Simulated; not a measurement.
# Infrared reflectivity, penetration depth and optical mass of hexagonal tungsten carbide from its computed plasma energy

A hot part made of tungsten carbide radiates in the infrared, and a pyrometer can read its temperature only if the emissivity is known. For an opaque body the emissivity equals the absorbed share $1-R$ at the same wavelength, direction and polarisation. We derive this share for a polished crystal of hexagonal WC at a photon energy of 0.25 eV, together with the depth that the light reaches, the energy at which $\varepsilon_1$ passes through zero, and the optical mass.

The electric field lies along the hexagonal axis $z$. The surface must therefore contain that axis, and the light travels inward along $x$.

## Response of the conduction electrons

In a field $\mathcal{E}e^{-i\omega t}$ along $z$, the occupation $f=f_0+\delta f$ of a band with energy $E_{\mathbf k}$ and velocity $v_z=\hbar^{-1}\partial E_{\mathbf k}/\partial k_z$ obeys the Boltzmann equation. We take the field as uniform over a mean free path, describe collisions by one relaxation time $\tau$, and keep terms linear in the field:

$$-i\omega\,\delta f-\frac{e\mathcal{E}}{\hbar}\frac{\partial f_0}{\partial k_z}=-\frac{\delta f}{\tau}.$$

Since $\partial f_0/\partial k_z=\hbar v_z\,\partial f_0/\partial E_{\mathbf k}$,

$$\delta f=\frac{e\mathcal{E}\tau v_z}{1-i\omega\tau}\,\frac{\partial f_0}{\partial E_{\mathbf k}}.$$

The current density is $-e\,v_z\,\delta f$ summed over both spins and all bands, with $2\,d^3k/(2\pi)^3$ states per volume. Replacing $-\partial f_0/\partial E_{\mathbf k}$ by a delta function at the Fermi energy gives

$$\sigma(\omega)=\frac{\varepsilon_0\omega_D^2\tau}{1-i\omega\tau},\qquad \omega_D^2=\frac{e^2}{4\pi^3\varepsilon_0}\sum_{\text{bands}}\int v_z^2\,\delta(E_{\mathbf k}-E_F)\,d^3k .$$

An integration by parts over the Brillouin zone turns this into a sum over occupied states:

$$\omega_D^2=\frac{e^2}{4\pi^3\varepsilon_0}\sum_{\text{bands}}\int f_0\,\frac{1}{\hbar^2}\frac{\partial^2E_{\mathbf k}}{\partial k_z^2}\,d^3k .$$

For free electrons the curvature term is $1/m_0$, and the result is $n_ee^2/\varepsilon_0m_0=\omega_p^2$. This suggests the definition $\omega_D^2=n_ee^2/(\varepsilon_0m_{opt})$, hence $m_{opt}/m_0=(\omega_p/\omega_D)^2$. A full band contributes nothing, because the curvature of a periodic function averages to zero.

## Dielectric function and reflection

Transitions between bands add a part that we take as a real constant $\varepsilon_b$, which includes the 1 of vacuum. Then

$$\varepsilon=\varepsilon_b+\frac{i\sigma}{\varepsilon_0\omega}=\varepsilon_b-\frac{\omega_D^2}{\omega^2+i\omega/\tau}.$$

With $E=\hbar\omega$ and $\Gamma=\hbar/\tau$, the real and imaginary parts are

$$\varepsilon_1=\varepsilon_b-\frac{(\hbar\omega_D)^2}{E^2+\Gamma^2},\qquad \varepsilon_2=\frac{(\hbar\omega_D)^2\,\Gamma}{E(E^2+\Gamma^2)}.$$

Setting $\varepsilon_1=0$ gives $E_s^2=(\hbar\omega_D)^2/\varepsilon_b-\Gamma^2$.

The complex index satisfies $(n+i\kappa)^2=\varepsilon$, so $n^2-\kappa^2=\varepsilon_1$, $2n\kappa=\varepsilon_2$ and $n^2+\kappa^2=|\varepsilon|$. Hence $\kappa^2=(|\varepsilon|-\varepsilon_1)/2$.

At the surface the tangential electric and magnetic fields are continuous: $1+r=t$ and $1-r=(n+i\kappa)t$. Eliminating $t$ and squaring the modulus of $r$,

$$R=\frac{(n-1)^2+\kappa^2}{(n+1)^2+\kappa^2},\qquad 1-R=\frac{4n}{(n+1)^2+\kappa^2}.$$

Inside, the field varies as $e^{i(n+i\kappa)\omega x/c}$. The intensity falls as $e^{-4\pi\kappa x/\lambda}$, with a depth $\delta=\lambda/4\pi\kappa$.

## Numbers for WC

The cell is a measured one. The starting structure of one or more of the runs came from the Crystallography Open Database.

| quantity | symbol | value | unit | origin |
| --- | --- | --- | --- | --- |
| volume of the cell | $V$ | 20.75 | Å³ | from the cell |
| valence electrons in the cell: 1 W × 6 + 1 C × 4 | $N$ | 10 | – | counted from the periodic table |
| origin of the cell | $\text{cell}$ | measured (diffraction) | – | structure |
| k-point mesh of the sum over transitions (the ground-state density came from a 12×12×10 mesh) | $\mathbf{k}$ | 9×9×8 | – | setting of the run |
| intraband (Drude) plasma energy from the Fermi-surface average of the band velocities | $\hbar\omega_D$ | 3.181 | eV | computed [1] |
| interband part of ε₁ at zero frequency (vacuum's 1 included) | $\varepsilon_b$ | 24.96 | – | computed [1] |
| damping ħ/τ assumed in the calculation | $\Gamma$ | 0.1 | eV | setting of the run |
| photon energy | $E$ | 0.25 | eV | chosen condition |
| interband part of ε₁ at that energy | $\varepsilon_b(E)$ | 25.24 | – | computed [1] |
| interband part of ε₁ at the computed zero of ε₁ | $\varepsilon_b(E_0)$ | 26.89 | – | computed [1] |
| smearing of the occupations | $\sigma_{occ}$ | 0.05 | eV | setting of the run |
| interband part of ε₂ at the chosen energy | $\varepsilon_2^{ib}$ | 0.038 | – | computed [1] |

[1] Computed: unnamed code, DFT, PBE, plane-wave PAW, default files, scalar-relativistic, independent-particle optical response without local fields.

Constants: $\hbar^2/2m_0$ = 3.81 eV Å²; $e^2/4\pi\varepsilon_0$ = 14.4 eV Å; $\hbar$ = 6.5821×10⁻¹⁶ eV s; $hc$ = 1239.8 eV nm.

**Optical mass.** The density of valence electrons is

$$n_e=\frac{N}{V}=\frac{10}{20.75\ \text{Å}^3}=0.4819\ \text{Å}^{-3}.$$

The free-electron plasma energy follows from $(\hbar\omega_p)^2=8\pi n_e\,(e^2/4\pi\varepsilon_0)(\hbar^2/2m_0)$, where $8\pi n_e=12.11\ \text{Å}^{-3}$:

$$\hbar\omega_p=\sqrt{12.11\times14.40\times3.810}\ \text{eV}=25.78\ \text{eV},$$

$$\frac{m_{opt}}{m_0}=\left(\frac{25.78}{3.181}\right)^2=65.7 .$$

This is not the mass of a carrier. All ten valence electrons were counted, but most sit in full or narrow bands and add little or nothing to $\omega_D^2$.

**Zero of $\varepsilon_1$.**

$$E_s=\sqrt{\frac{3.181^2}{24.96}-0.1000^2}\ \text{eV}=\sqrt{0.4054-0.0100}\ \text{eV}=0.629\ \text{eV}.$$

**Dielectric function at 0.25 eV.** Here $E^2+\Gamma^2=0.07250\ \text{eV}^2$, so

$$\varepsilon_1=24.96-\frac{3.181^2}{0.07250}=-114.6,$$

$$\varepsilon_2=\frac{3.181^2\times0.1000}{0.2500\times0.07250}=55.83,$$

$$|\varepsilon|=\sqrt{114.6^2+55.83^2}=127.48 .$$

**Index, reflectivity and depth.**

$$\kappa=\sqrt{\frac{127.48+114.6}{2}}=11.00,\qquad n=\frac{55.83}{2\times11.00}=2.538,$$

$$1-R=\frac{4\times2.538}{3.538^2+11.00^2}=0.0760,\qquad R=1-0.0760\approx0.92,$$

$$\delta=\frac{1239.8\ \text{eV nm}/0.2500\ \text{eV}}{4\pi\times11.00}=35.9\ \text{nm}.$$

**Mean free path.** The assumed damping corresponds to

$$\tau=\frac{6.5821\times10^{-16}\ \text{eV s}}{0.1000\ \text{eV}}=6.58\ \text{fs}.$$

Conduction electrons in metals typically cover about 1 nm per femtosecond. The mean free path is then several nanometres, well below $\delta$, and the assumption of a uniform field holds. A clean, cold crystal with a much longer $\tau$ could violate it.

## Comparison with the full computed dielectric function

The reference is a density-functional calculation (PBE) in the independent-particle picture, with the frequency dependence of the interband part retained.

| quantity | by hand | reference | unit | hand value less reference |
| --- | --- | --- | --- | --- |
| first zero of ε₁, against the full computed dielectric function (frequency-dependent interband part) | 0.629 | 0.605 (a) | eV | +0.024 (+4.0 %) |
| ε₁ at the chosen energy | −114.6 | −114.2 (a) | – | −0.40 (−0.4 %) |
| absorbed share, against Fresnel's formula on the full ε | 0.0760 | 0.0763 (a) | – | −3.0×10⁻⁴ (−0.4 %) |
| penetration depth, from the full ε | 35.9 | 35.9 (a) | nm | 0 (+0.0 %) |

(a) Full calculation, as in [1].

The estimated zero is 0.024 eV too high, and the data show why. At the computed zero the interband part has risen from 24.96 to 26.89, about 8 %, as it does on the way up to an interband threshold. Because $E_s$ varies nearly as $\varepsilon_b^{-1/2}$, this lowers the zero by about 4 %, which is the whole miss.

At 0.25 eV the interband part has grown only from 24.96 to 25.24, which explains most of the small difference in $\varepsilon_1$. The interband absorption, 0.038, is negligible beside 55.83. The absorbed share and the depth therefore agree closely.

Both sides use the same $\omega_D$ and $\Gamma$, so the comparison tests only the treatment of the interband part as a real constant. It does not show that a real crystal reflects this much.

## Which input limits the accuracy

With the assumed damping, the emissivity at 0.25 eV for this direction and polarisation comes out at 0.0760. Its accuracy is limited first by that damping. Real scattering depends on temperature, purity and frequency, and a factor of two either way is easily possible. For $\Gamma\ll E$ and a dominant Drude term, $\kappa\approx\hbar\omega_D/E$ and $n\approx\hbar\omega_D\Gamma/2E^2$, so that

$$1-R\approx\frac{4n}{\kappa^2}\approx\frac{2\Gamma}{\hbar\omega_D}.$$

The full formulas keep the near proportionality to $\Gamma$ here: doubling the damping nearly doubles the absorbed share. The depth changes much less, by some 15 %.

The optical mass and the zero depend instead on the computed $\omega_D$, as $\omega_D^{-2}$ and nearly as $\omega_D$. The calculation puts the error of its sum over $\mathbf k$ at only about half a per cent of $\omega_D^2$. Its Fermi level, however, differs by roughly 0.06 eV between the ground-state mesh and the mesh of the sum, so this figure may not cover the whole error of the mesh. The band structure itself is also open. The Fermi level of WC lies in a region of low density of states, where small shifts of the bands can change the Fermi surface. Spin–orbit coupling, which splits the tungsten bands, was left out, and so was any many-body change of the band velocities. If $\omega_D$ were wrong by ten per cent, the zero would shift by about ten per cent and the optical mass by about twenty.

Cost of the run (SCF and optical response, PBE, WC, 2 atoms, k-mesh 12×12×10, cutoff 420 eV, dense mesh 9×9×8): 55 s of wall time on 4 threads of Arm Neoverse N1, shared host.
